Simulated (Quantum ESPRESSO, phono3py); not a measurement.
# MgO (Fm-3m): thermal conductivity from displaced supercells, part 11 of 11

Aim: the lattice thermal conductivity of MgO, from forces on displaced supercells.

Experimental results on record:
- thermal conductivity 60 W/m/K near room temperature (given in “Combining the AFLOW GIBBS and Elastic Libraries to efficiently and robustly screen thermo-mechanical properties of solids”, 2017, arXiv:1611.05714)
- thermal conductivity 60 W/m/K near room temperature (given in “Predicting the lattice thermal conductivity of solids by solving the Boltzmann transport equation: AFLOW - AAPL an automated, accurate and efficient framework”, 2017, arXiv:1611.05481)

Quantum ESPRESSO 7.5 and phono3py 4.10.0; DFT LDA, scalar-relativistic, plane waves, GBRV ultrasoft pseudopotentials (the session's first sound run).

So far, κ at 300 K (W/m/K): step 11 (relaxation-time solution, third order supercell 3×3×3, pair cutoff 3.754 Å) 61.1; step 24 (Gaussian smearing, third order supercell 3×3×3, pair cutoff 3.754 Å) 60.0; step 25 (Gaussian smearing, third order supercell 3×3×3, pair cutoff 3.754 Å (run 2)) 60.6; step 27 (without the dipole term, third order supercell 3×3×3, pair cutoff 3.754 Å) 72.5; step 28 (a changed mass, third order supercell 3×3×3, pair cutoff 3.754 Å) 93.1.

The database entry behind the starting cell differs from later determinations by our own check (about 0.1 % long), so it need not match the best structure at ambient conditions.

## (29) Mass disorder, third order supercell 3×3×3, pair cutoff 3.754 Å

Level of this step: DFT LDA, scalar-relativistic, plane waves, GBRV ultrasoft pseudopotentials; phono3py on Quantum ESPRESSO's forces (phono3py).

A typed mass variance takes the place of the natural one on the sites of one element, as a model of more or less disorder.

Input file phono3py.yaml:

```yaml
phono3py:
  version: "4.10.0"
  frequency_unit_conversion_factor: 15.633302
  symmetry_tolerance: 1.00000e-05

physical_unit:
  atomic_mass: "AMU"
  length: "angstrom"
  force: "eV/angstrom"

space_group:
  type: "Fm-3m"
  number: 225
  Hall_symbol: "-F 4 2 3"

primitive_matrix:
- [  1.000000000000000,  0.000000000000000,  0.000000000000000 ]
- [  0.000000000000000,  1.000000000000000,  0.000000000000000 ]
- [  0.000000000000000,  0.000000000000000,  1.000000000000000 ]

supercell_matrix:
- [   3,   0,   0 ]
- [   0,   3,   0 ]
- [   0,   0,   3 ]

# [primitive_cell block left out]
unit_cell:
  lattice:
  - [     0.000000000000000,     2.081000000000000,     2.081000000000000 ] # a
  - [     2.081000000000000,     0.000000000000000,     2.081000000000000 ] # b
  - [     2.081000000000000,     2.081000000000000,     0.000000000000000 ] # c
  points:
  - symbol: Mg # 1
    coordinates: [  0.000000000000000,  0.000000000000000,  0.000000000000000 ]
    mass: 24.305000
    reduced_to: 1
  - symbol: O # 2
    coordinates: [  0.500000000000000,  0.500000000000000,  0.500000000000000 ]
    mass: 15.999400
    reduced_to: 2

# [supercell block left out]
phonon_supercell_matrix:
- [   3,   0,   0 ]
- [   0,   3,   0 ]
- [   0,   0,   3 ]

# [phonon_primitive_cell block left out]
# [phonon_supercell block left out]
nac:
  born_effective_charge:
  - # 1 (Mg)
    - [  1.971350000000000,  0.000000000000000,  0.000000000000000 ]
    - [  0.000000000000000,  1.971350000000000,  0.000000000000000 ]
    - [  0.000000000000000,  0.000000000000000,  1.971350000000000 ]
  - # 2 (O)
    - [ -1.971350000000000,  0.000000000000000,  0.000000000000000 ]
    - [  0.000000000000000, -1.971350000000000,  0.000000000000000 ]
    - [  0.000000000000000,  0.000000000000000, -1.971350000000000 ]
  dielectric_constant:
    - [  3.187400000000000,  0.000000000000000,  0.000000000000000 ]
    - [  0.000000000000000,  3.187400000000000,  0.000000000000000 ]
    - [  0.000000000000000,  0.000000000000000,  3.187400000000000 ]
  unit_conversion_factor: 14.399652
```

Started as:

```sh
$ phono3py phono3py.yaml --mesh 25 25 25 --br --isotope --mv 0.0007399 0.001 --ts 100 150 200 300 400 500 600 800
```

The program printed:

```text
[banner, memory and clock lines left out]
Rust backend (phonors) using rayon (8 threads).
Running in phono3py.load mode.
Spglib version 2.8.0
----------------------------- General settings -----------------------------
Run mode: conductivity-RTA
HDF5 data compression filter: gzip
Crystal structure was read from "phono3py.yaml".
Supercell (dim): [3 3 3]
Phonon supercell (dim-fc2): [3 3 3]
Primitive matrix:
  [1. 0. 0.]
  [0. 1. 0.]
  [0. 0. 1.]
Spacegroup: Fm-3m (225)
Use -v option to watch primitive cell, unit cell, and supercell structures.
NAC parameters were read from "phono3py.yaml".
fc3 was read from "fc3.hdf5".
fc2 was read from "fc2.hdf5".
----------------------------- Force constants ------------------------------
Max drift of fc3: 0.00000000 (zzz) 0.00000000 (zzz) 0.00000000 (zzz)
Max drift of fc2: 0.00000000 (xx) -0.00000000 (xx)
--------------------------- Calculation settings ---------------------------
Non-analytical term correction (NAC): True
NAC unit conversion factor:  14.39965
BZ integration: Tetrahedron-method
Temperature:  100.0  150.0  200.0  300.0  400.0 ... 800.0
Cutoff frequency: 0.01
Mesh sampling: [ 25 25 25 ]
Generating grid system ... [ 25 25 25 ]
fc3-r2q-transformation over three atoms: True
--------------------------- Phonon calculations ----------------------------
  PRB 50, 13035(R) (1994), PRB 55, 10355 (1997)
  G-cutoff distance: 1.58, Number of G-points: 307, Lambda: 0.29
Running harmonic phonon calculations...
-------------------- Lattice thermal conductivity (RTA) --------------------
Running heat capacity calculations...
Running velocity calculations...
Running isotope scattering calculations with tetrahedron method...
======================= Grid point 0 (1/455) =======================
q-point: ( 0.00  0.00  0.00)
Boundary mean free path (millimeter): 1000.000
Mass variance parameters: 7.40e-04 1.00e-03
Number of triplets: 455
Frequency     group velocity (x, y, z)     |gv|
  -0.000   (   0.000    0.000    0.000)    0.000
  -0.000   (   0.000    0.000    0.000)    0.000
   0.000   (   0.000    0.000    0.000)    0.000
  12.276   (   0.000    0.000    0.000)    0.000
  12.276   (   0.000    0.000    0.000)    0.000
  12.276   (   0.000    0.000    0.000)    0.000
======================= Grid point 1 (2/455) =======================
q-point: ( 0.04  0.00  0.00)
Boundary mean free path (millimeter): 1000.000
Mass variance parameters: 7.40e-04 1.00e-03
Number of triplets: 1469
Frequency     group velocity (x, y, z)     |gv|
   0.916   ( -31.732   31.732   31.732)   54.961
   0.916   ( -31.732   31.732   31.732)   54.961
   1.656   ( -57.285   57.285   57.285)   99.220
  12.265   (   0.768   -0.768   -0.768)    1.330
  12.265   (   0.768   -0.768   -0.768)    1.330
  21.437   (   1.988   -1.988   -1.988)    3.443
[452 grid points left out]
======================= Grid point 4107 (455/455) =======================
q-point: ( 0.72  0.48  0.24)
Boundary mean free path (millimeter): 1000.000
Mass variance parameters: 7.40e-04 1.00e-03
Number of triplets: 4069
Frequency     group velocity (x, y, z)     |gv|
  10.447   (  -0.000    0.882   17.671)   17.693
  11.200   (   0.000   24.054    1.295)   24.088
  11.527   (   0.000  -18.394  -19.108)   26.522
  13.309   (   0.000   -1.961    5.540)    5.877
  15.181   (   0.000   20.520    2.625)   20.687
  15.413   (  -0.000  -20.790   -3.802)   21.134
=================== End of collection of collisions ===================
----------- Thermal conductivity (W/m-k) with tetrahedron method -----------
#  T(K)        xx         yy         zz         yz         xz         xy
  100.0     259.788    259.788    259.788      0.000     -0.000     -0.000
  150.0     123.766    123.766    123.766      0.000     -0.000     -0.000
  200.0      85.927     85.927     85.927      0.000     -0.000     -0.000
  300.0      57.447     57.447     57.447      0.000     -0.000     -0.000
  400.0      44.393     44.393     44.393      0.000     -0.000     -0.000
  500.0      36.450     36.450     36.450      0.000     -0.000     -0.000
  600.0      31.003     31.003     31.003      0.000     -0.000     -0.000
  800.0      23.936     23.936     23.936      0.000     -0.000     -0.000

Thermal conductivity related properties were written into
"kappa-m252525.hdf5".
Summary of calculation was written in "phono3py.yaml".
```

Wall time 3.6 min (8 threads of Arm Neoverse N1, shared host); 27 min of CPU time.

Numbers from this step:

- κ at 300 K: 57.45 W/m/K
- κ xx, yy, zz at 300 K: 57.45, 57.45, 57.45 W/m/K

W/m/K. Kappa, by row:

```
T (K)     xx     yy     zz  yz  xz  xy
  100  259.8  259.8  259.8   0   0   0
  150  123.8  123.8  123.8   0   0   0
  200  85.93  85.93  85.93   0   0   0
  300  57.45  57.45  57.45   0   0   0
  400  44.39  44.39  44.39   0   0   0
  500  36.45  36.45  36.45   0   0   0
  600     31     31     31   0   0   0
  800  23.94  23.94  23.94   0   0   0
```

κ at 300 K goes from 61.1 in the base run to 57.5 W/(m K).

## (30) An input with a fault, third order supercell 3×3×3, pair cutoff 3.754 Å

This input was changed on purpose, to see how the program answers.

phono3py.yaml is that of step 29.

Started as:

```sh
$ phono3py phono3py.yaml --mesh 9 9 --br --ts 300
```

The program printed:

```text
Rust backend (phonors) using rayon (8 threads).
Running in phono3py.load mode.
Spglib version 2.8.0
Mesh numbers are incorrectly set.
Please check the setting tags and options.
```

The job ended after 0.62 s (8 threads).

The run ended with an error.

The fault put into the input: two mesh numbers.

## (31) What came out

```json
{"κ at 300 K, RTA, natural isotopes, mesh 25×25×25": "61.1 W/m/K", "κ at 300 K, RTA, pure, mesh 25×25×25": "72.8 W/m/K", "κ at 300 K, LBTE, mesh 19×19×19": "68.9 W/m/K", "κ at 300 K, with coherences, mesh 25×25×25": "61.3 W/m/K", "κ at 300 K, no dipole term, mesh 25×25×25": "72.5 W/m/K"}
```

On these constants κ of MgO at 300 K is 61.1 W/(m K) in the base run, by relaxation time; smearing and coherences move that between 60.0 and 61.3. The full solution gives 68.9 W/(m K) (phono3py, mesh 19×19×19). The last step of the mesh series (23 to 29) moves κ at 300 K by -0.3 %, while the coarsest mesh gives 114 % of the densest value. Normal processes make 68 % of the three-phonon scattering at 300 K, weighting modes by their heat capacity. A boundary length of 1 µm leaves 88 % of κ at 300 K. A boundary length of 10 µm leaves 98 % of κ at 300 K. Scaling the mass of O by 1.25 at fixed force constants, a model exercise, multiplies the isotope-free κ by 1.28. A mass variance of 0.001 on the O sites, typed in place of the natural one, gives 94 % of the base value. A measured thermal conductivity near room temperature is 60 W/m/K (arXiv:1611.05714); the calculated 68.9 W/m/K differs by +15 %. The relaxed cell is 4 % smaller in volume than the database cell, which stiffens most phonons and usually raises κ; no run here tested that. Four-phonon, defect and boundary scattering, which are left out, would lower the calculated value; thermal expansion is left out too.

[Logs are printed without paths, hosts, clocks, repeated set-up lines and the standing remarks that a program may print on its own settings, such as how far it seeks lower states.]

[Hosts, paths, dates, database ids (printed as entryN), source tags and the programs' standing remarks are cut or masked in the printed files.]

[A step with changed settings may run another functional than the one named; its input shows which.]

[Of the runs on displaced cells, only some may be shown.]
